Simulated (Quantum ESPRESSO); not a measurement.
# O K-edge XANES of LiTiO2 (I4_1/amd), part 2 of 4

Aim: the near-edge shape at the O K edge of LiTiO2 (I4_1/amd), and what the core hole does to it.

Quantum ESPRESSO 7.5; X-ray absorption near-edge structure, plane-wave PAW PBEsol+U, one-electron final states by a Lanczos continued fraction.

So far. Step 2 (The field without a hole): The mesh shows no gap, so the system is treated as a metal and the core electron is put at the Fermi level (neutral cell). Step 3 (Spectrum without a core hole, O atom 3): Main maxima below 24 eV (height): 1.5 eV (1.40), 3.3 eV (1.14), 11.0 eV (1.98) and 12.8 eV (1.82). A K edge sees empty p states; the first features are O p mixed into the empty d states of the Ti neighbours, and the broad ones above probably into the cations' higher empty bands.

### Step 5. Supercell without a hole, the energy reference

Level of this step: plane-wave PAW DFT, PBEsol+U, scalar-relativistic, self-consistent field (Quantum ESPRESSO).

The photon energy needs a difference of total energies, so the cell and mesh of the coming hole run are first run without a hole.

Input file scf.in:

```
&control
   calculation='scf', prefix='x', pseudo_dir='../pp', outdir='tmp', tprnfor=.true.
/
&system
   ibrav=0, nat=16, ntyp=3, nbnd=66
   ecutwfc=52, ecutrho=560
   occupations='smearing', smearing='mv', degauss=0.015
/
&electrons
   conv_thr=1.6e-07, electron_maxstep=120
   mixing_beta=0.3, mixing_mode='local-TF'
/
ATOMIC_SPECIES
Ti 1.0 Ti.pbesol-spn-kjpaw.UPF
O 1.0 O.pbesol-n-kjpaw.UPF
Li 1.0 Li.pbesol-sl-kjpaw.UPF
CELL_PARAMETERS angstrom
  -2.02303721 2.02303721 4.20768177
  2.02303721 -2.02303721 4.20768177
  4.04607443 4.04607443 0.00000000
ATOMIC_POSITIONS crystal
Ti   0.50000000 0.00000000 0.25000000
Ti   0.00000000 0.50000000 0.75000000
Ti   0.00000000 0.00000000 0.00000000
Ti   0.50000000 0.50000000 0.50000000
O    0.75017852 0.75017852 0.00000000
O    0.25017852 0.25017852 0.50000000
O    0.74982148 0.24982148 0.25000000
O    0.24982148 0.74982148 0.75000000
O    0.25017852 0.75017852 0.25000000
O    0.75017852 0.25017852 0.75000000
O    0.24982148 0.24982148 0.00000000
O    0.74982148 0.74982148 0.50000000
Li   0.00000000 0.50000000 0.25000000
Li   0.50000000 0.00000000 0.75000000
Li   0.50000000 0.50000000 0.00000000
Li   0.00000000 0.00000000 0.50000000
K_POINTS automatic
5 5 5 0 0 0
HUBBARD (ortho-atomic)
U Ti-3d 2
```

On the command line:

```sh
> OMP_NUM_THREADS=1 mpirun --oversubscribe --bind-to none -np 4 pw.x -nk 4 -in scf.in > scf.out
```

What it wrote:

```text
     [... banner and references ...]
[banner, memory and clock lines left out]
Found identity + ( -0.5000  0.5000 -0.5000) symmetry
     This is a supercell, fractional translations are disabled
     using ibrav=0 with symmetry is DISCOURAGED, use correct ibrav instead

     G-vector sticks info

     bravais-lattice index     =            0
     lattice parameter (alat)  =       9.6153  a.u.
     unit-cell volume          =     929.6880 (a.u.)^3
[...]
atom    1 type  1   force =     0.00000314    0.00000314   -0.00000000
     atom    2 type  1   force =    -0.00000314   -0.00000314    0.00000000
     atom    3 type  1   force =     0.00000000    0.00000000    0.00000000
[...]
atom   15 type  3   force =     0.00000000    0.00000000    0.00000000
     atom   16 type  3   force =    -0.00000000    0.00000000   -0.00000000

     Total force =     0.001963     Total SCF correction =     0.000115

     XML data file, charge density, pseudopotentials, collected wavefunctions
[key lines of the parts left out:]
!    total energy              =   -1117.54134748 Ry
the Fermi energy is    12.6066 ev
convergence has been achieved in  18 iterations
```

It took 1.7 min on 4 MPI ranks of Intel Xeon 6975P-C (Granite Rapids), shared host; peak memory 0.42 GiB; 6.9 min of CPU time.

Reference energy: -109992.061 eV with the cores included.

### Step 6. The atom with a core hole

The frozen core must hold the hole, so the absorber gets a data set of its own.

Input file O.pbesol-n-kjpaw-1sch.ld1.in:

```
&input
   title='O', zed=8., rel=1, iswitch=3, dft='PBESOL',
   config='1s1 2s2 2p5'
/
&inputp
   file_pseudopw='O.pbesol-n-kjpaw-1sch.UPF', author='',
   lpaw=.true.,
   pseudotype=3,
   lloc=-1,
   rcloc=1.1,
   which_augfun='PSQ',
   rmatch_augfun_nc=.true.,
   nlcc=.true.,
   new_core_ps=.true.,
   rcore=0.7,
   tm=.true.,
   zval=7,
   lgipaw_reconstruction=.true., use_paw_as_gipaw=.true.
/
4
2S  1  0  2.00  0.00  1.00  1.30  0.0
2S  1  0  0.00  1.00  1.00  1.30  0.0
2P  2  1  5.00  0.00  0.90  1.35  0.0
2P  2  1  0.00  0.05  0.90  1.35  0.0
```

On the command line:

```sh
> ld1.x < O.pbesol-n-kjpaw-1sch.ld1.in > O.pbesol-n-kjpaw-1sch.ld1.out
```

What it wrote:

```text
     [... banner and references ...]
PAW data will be used for GIPAW calculation
     --------------------------- All-electron run ----------------------------

     O
     scalar relativistic calculation

     atomic number is  8.00
     dft =PBESOL   lsd =0 sic =0 latt =0  beta=0.20 tr2=1.0E-14
     Exchange-correlation= PBESOL
                           (   1   4  10   8   0   0   0)
     mesh =1095 r(mesh) =  99.04343 a.u. xmin = -7.00 dx = 0.01250
     1 Ry =  13.60569312 eV, c = 137.03599908

     n l     nl                  e(Ry)          e(Ha)          e(eV)
     1 0     1S 1( 1.00)       -42.0918       -21.0459      -572.6886
     2 0     2S 1( 2.00)        -1.9341        -0.9671       -26.3152
     2 1     2P 1( 5.00)        -0.8492        -0.4246       -11.5534

     final scf error:  8.2E-15 reached in  21 iterations

     Etot =    -110.333738 Ry,     -55.166869 Ha,   -1501.166978 eV

     Ekin =     109.962805 Ry,      54.981402 Ha,    1496.120179 eV
     Encl =    -271.267939 Ry,    -135.633970 Ha,   -3690.788338 eV
     Eh   =      64.057535 Ry,      32.028767 Ha,     871.547163 eV
     Exc  =     -13.086138 Ry,      -6.543069 Ha,    -178.045982 eV

     normalization and overlap integrals

     s(1S/1S) =  1.000000  <r> =   0.1927  <r2> =    0.0500  r(max) =   0.1266
     s(1S/2S) = -0.000242
     s(2S/2S) =  1.000000  <r> =   1.0681  <r2> =    1.3914  r(max) =   0.8151
     s(2P/2P) =  1.000000  <r> =   1.0976  <r2> =    1.6046  r(max) =   0.7104

     ------------------------ End of All-electron run ------------------------

     --------------------- Generating PAW atomic setup --------------------

      Generating local potential from pseudized AE potential:
      Matching radius rcloc =   1.1000

[...]
(   1   4  10   8   0   0   0)
     mesh =1095 r(mesh) =  99.04343 a.u. xmin = -7.00 dx = 0.01250
     1 Ry =  13.60569312 eV, c = 137.03599908

     n l     nl                  e(Ry)          e(Ha)          e(eV)
[...]
final scf error:  8.2E-15 reached in  21 iterations

     Etot =    -110.333738 Ry,     -55.166869 Ha,   -1501.166978 eV

     Ekin =     109.962805 Ry,      54.981402 Ha,    1496.120179 eV
     Encl =    -271.267939 Ry,    -135.633970 Ha,   -3690.788338 eV
     Eh   =      64.057535 Ry,      32.028767 Ha,     871.547163 eV
     Exc  =     -13.086138 Ry,      -6.543069 Ha,    -178.045982 eV

     normalization and overlap integrals

     s(1S/1S) =  1.000000  <r> =   0.1927  <r2> =    0.0500  r(max) =   0.1266
     s(1S/2S) = -0.000242
     s(2S/2S) =  1.000000  <r> =   1.0681  <r2> =    1.3914  r(max) =   0.8151
     s(2P/2P) =  1.000000  <r> =   1.0976  <r2> =    1.6046  r(max) =   0.7104

     ------------------------ End of All-electron run ------------------------

     ---------------------- Testing the pseudopotential ----------------------

     O
     scalar relativistic calculation

     atomic number is  8.00   valence charge is  7.00
     dft = SLA  PW   PSX  PSC   lsd =0 sic =0 latt =0  beta=0.20 tr2=1.0E-14
     mesh =1095 r(mesh) =  99.04343 xmin = -7.00 dx = 0.01250

     n l     nl             e AE (Ry)        e PS (Ry)    De AE-PS (Ry)
     1 0     2S   1( 2.00)       -1.93413       -1.93414        0.00000
     2 1     2P   1( 5.00)       -0.84916       -0.84916        0.00001

     eps = 5.7E-15  iter =  4

     Etot =    -110.333738 Ry,     -55.166869 Ha,   -1501.166978 eV
     Etotps =   -51.199817 Ry,     -25.599909 Ha,    -696.609003 eV

     Ekin =      48.281940 Ry,      24.140970 Ha,     656.909256 eV
     Encl =    -128.188769 Ry,     -64.094385 Ha,   -1744.097059 eV
     Ehrt =      41.793146 Ry,      20.896573 Ha,     568.624721 eV
     Ecxc =     -13.086134 Ry,      -6.543067 Ha,    -178.045921 eV
     (Ecc =      -0.074215 Ry,      -0.037107 Ha,      -1.009745 eV)

     ---------------------- End of pseudopotential test ----------------------
```

Run time: 0.92 s. Hardware: 1 MPI rank; peak memory 0.11 GiB.

Removing the core electron and adding it to the valence shell costs the free atom 532.9 eV.

### Step 7. Supercell with XCH, O atom 3

The holes are 5.1 Å apart. The excited electron is kept in the cell, where it fills the lowest empty states and screens the hole.

scf.in: that of step 5 with these lines changed.

```diff
@@ -4,3 +4,3 @@
 &system
-   ibrav=0, nat=16, ntyp=3, nbnd=66
+   ibrav=0, nat=16, ntyp=4, nbnd=68
    ecutwfc=52, ecutrho=560
@@ -14,2 +14,3 @@
 Ti 1.0 Ti.pbesol-spn-kjpaw.UPF
+O0 1.0 O.pbesol-n-kjpaw-1sch.UPF
 O 1.0 O.pbesol-n-kjpaw.UPF
@@ -25,3 +26,3 @@
 Ti   0.50000000 0.50000000 0.50000000
-O    0.75017852 0.75017852 0.00000000
+O0   0.75017852 0.75017852 0.00000000
 O    0.25017852 0.25017852 0.50000000
```

On the command line:

```sh
> OMP_NUM_THREADS=1 mpirun --oversubscribe --bind-to none -np 4 pw.x -nk 4 -in scf.in > scf.out
```

What it wrote:

```text
     [... banner and references ...]
[banner, memory and clock lines left out]
using ibrav=0 with symmetry is DISCOURAGED, use correct ibrav instead

     G-vector sticks info

     bravais-lattice index     =            0
     lattice parameter (alat)  =       9.6153  a.u.
     unit-cell volume          =     929.6880 (a.u.)^3
     number of atoms/cell      =           16
     number of atomic types    =            4
     number of electrons       =       109.00
     number of Kohn-Sham states=           68
     kinetic-energy cutoff     =      52.0000  Ry
     charge density cutoff     =     560.0000  Ry
     scf convergence threshold =      1.6E-07
     mixing beta               =       0.3000
     number of iterations used =            8  local-TF  mixing
     Exchange-correlation= SLA  PW   PSX  PSC
                           (   1   4  10   8   0   0   0)
     Hubbard projectors: ortho-atomic
     Hubbard parameters of DFT+U (Dudarev formulation) in eV:
     U(Ti-3d) =  2.0000

     Internal variables: lda_plus_u =T, lda_plus_u_kind = 0

     Internal variables: orbital_resolved =F, hub_pot_fix =F, apply_U = F

     celldm(1)=   9.615335  celldm(2)=   0.000000  celldm(3)=   0.000000
     celldm(4)=   0.000000  celldm(5)=   0.000000  celldm(6)=   0.000000

     crystal axes: (cart. coord. in units of alat)
               a(1) = (  -0.397593   0.397593   0.826946 )
               a(2) = (   0.397593  -0.397593   0.826946 )
               a(3) = (   0.795185   0.795185   0.000000 )

     reciprocal axes: (cart. coord. in units 2 pi/alat)
               b(1) = ( -0.628784  0.628784  0.604634 )
[...]
-0.000  0.000  0.000  0.229  0.000
       0.000  0.000  0.000  0.000  0.178

     Number of occupied Hubbard levels =   10.4422

          k = 0.0000 0.0000 0.0000 (  5887 PWs)   bands (ev):

   -45.3424 -45.2682 -45.2632 -45.1289 -33.0052 -32.9961 -32.9045 -32.4084
   -22.0038 -21.9343 -21.8816 -21.8682 -21.8383 -21.7905 -21.7420 -21.6852
   -21.6482 -21.4693 -21.4228 -21.3538 -12.0693  -7.7979  -6.8903  -6.7309
[...]
8.7989   8.8296   9.0723   9.0993  12.1094  12.6300  12.7402  13.7710
    13.9185  14.0054  14.0212  14.2973  14.3266  14.3806  14.6249  14.7950
    15.0785  15.1192  15.1990  16.0666

     [... bands of 38 further k-points ...]

     the Fermi energy is    13.0324 ev

!    total energy              =   -1127.77821121 Ry
     total all-electron energy =     -8044.775895 Ry
     estimated scf accuracy    <       0.00000008 Ry
     smearing contrib. (-TS)   =       0.00047313 Ry
     internal energy E=F+TS    =   -1127.77868434 Ry

     The total energy is F=E-TS. E is the sum of the following terms:
     one-electron contribution =    -235.79840265 Ry
     hartree contribution      =     175.41074062 Ry
     xc contribution           =    -149.60280680 Ry
     ewald contribution        =    -596.12047339 Ry
     Hubbard energy            =       0.55057831 Ry
     one-center paw contrib.   =    -322.21832042 Ry

     convergence has been achieved in  18 iterations

     Forces acting on atoms (cartesian axes, Ry/au):

     atom    1 type  1   force =     0.10102220   -0.00731246    0.00143315
     atom    2 type  1   force =    -0.10102220    0.00731246    0.00143315
     atom    3 type  1   force =     0.00000000   -0.00000000    0.06280119
[...]
atom   15 type  4   force =     0.00000000   -0.00000000   -0.02604493
     atom   16 type  4   force =     0.00000000   -0.00000000    0.00305225

     Total force =     0.175373     Total SCF correction =     0.000231

     XML data file, charge density, pseudopotentials, collected wavefunctions
```

The job ended after 2.1 min (4 MPI ranks; peak memory 0.43 GiB).

Energy with the hole: -109454.752 eV, cores included.

(Part 2 of 4 ends here.)

[Banner, clock and machine lines of the logs are left out without a mark of their own.]

[Logs are printed without paths, hosts, clocks, repeated set-up lines and the standing remarks that a program may print on its own settings, such as how far it seeks lower states.]

[Hosts, paths, dates, database ids (printed as entryN), source tags and the programs' standing remarks are cut or masked in the printed files.]

[Lists of maxima count a maximum above −3 eV only where it reaches 4 % of the highest in the window and stands out from its surroundings by 2 % of it (1.5 % where it reaches 55 %); shoulders and weaker maxima are passed over, and of the rest the first, up to two pre-edge ones and the few strongest are named.]
